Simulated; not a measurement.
# Calculated records

```json
{"subject": "Al2Ru (I4/mmm): coupling and resistivity against added charge", "lattice_ang": [[-1.5603, 1.5603, 4.2116], [1.5603, -1.5603, 4.2116], [1.5603, 1.5603, -4.2116]], "atoms": [["Al", 0.6591, 0.6591, 0.0], ["Al", 0.3409, 0.3409, 0.0], ["Ru", 1.0, 1.0, 0.0]], "method": "DFT PBEsol, scalar-relativistic, plane waves, PAW; PAW set soft_1", "program": "unnamed code", "settings_of_one_run": "cutoff 420 eV, 9×9×9 k-mesh, Methfessel-Paxton occupations, smearing width 0.2 eV, 16×16×16 scattering mesh, 3×3×3 q-mesh, PAW set soft 1", "cost": "9 runs, 48 min in all on 4 threads of Intel Xeon Platinum 8259CL at 2.50GHz (Skylake/Cascade Lake), shared host (the runs of this entry)", "notes": "The program’s warnings: image ties in doubt and phonon interpolation lacks quadrupole term. The resistivity is not converged: the component that moves most changes by 23 % between the two finest meshes at 300 K. The cell is held at the neutral lattice, and the background stands in for dopants, which would also scatter. In the run quoted no mode is imaginary at the wavevectors of the 3×3×3 mesh; wavevectors off that mesh are interpolated. Only scattering by harmonic phonons counts; impurities, grain boundaries and thermal expansion are left out.", "results": {"run": "PBEsol, q 3×3×3, k 9×9×9, scattering 16×16×16", "coupling_constant_lambda": "0.0508", "log_mean_phonon_energy_omega_log": "29.9 meV", "states_at_the_fermi_level": "0.122 states/eV/spin/cell", "resistivity_at_300_k": "42.7, 42.7, 21.1 μΩ cm (xx, yy, zz)", "drude_plasma_energy": "0.939, 0.939, 1.25 eV (xx, yy, zz)", "resistivity_times_mean_free_path": "157, 157, 128 × 10⁻¹⁶ Ω m² (xx, yy, zz)", "hall_coefficient_at_300_k": "3270, 3270, 3060 (field along x, y, z) × 10⁻¹¹ m³/C", "change_between_its_two_finest_scattering_meshes": "λ 75 %, resistivity at 300 K 23 %", "time_of_that_run": "8.1 min", "minus_0p6_electrons_a_cell_n_e_f_lambda_rho_300_k": "0.647 states/eV a spin, 0.340, 21.6 μΩ cm", "minus_0p3_electrons_a_cell_n_e_f_lambda_rho_300_k": "0.519 states/eV a spin, 0.314, 20.6 μΩ cm", "minus_0p15_electrons_a_cell_n_e_f_lambda_rho_300_k": "0.318 states/eV a spin, 0.183, 18.2 μΩ cm", "plus_0_electrons_a_cell_n_e_f_lambda_rho_300_k": "0.122 states/eV a spin, 0.0508, 35.5 μΩ cm", "plus_0p3_electrons_a_cell_n_e_f_lambda_rho_300_k": "0.712 states/eV a spin, 0.386, 49.6 μΩ cm", "plus_0p6_electrons_a_cell_n_e_f_lambda_rho_300_k": "0.853 states/eV a spin, 0.458, 36.2 μΩ cm"}}
```

[Logs are printed without paths, hosts, clocks, repeated set-up lines and the standing remarks that a program may print on its own settings, such as how far it seeks lower states.]

[Hosts, paths, dates, database ids (printed as entryN), source tags and the programs' standing remarks are cut or masked in the printed files.]
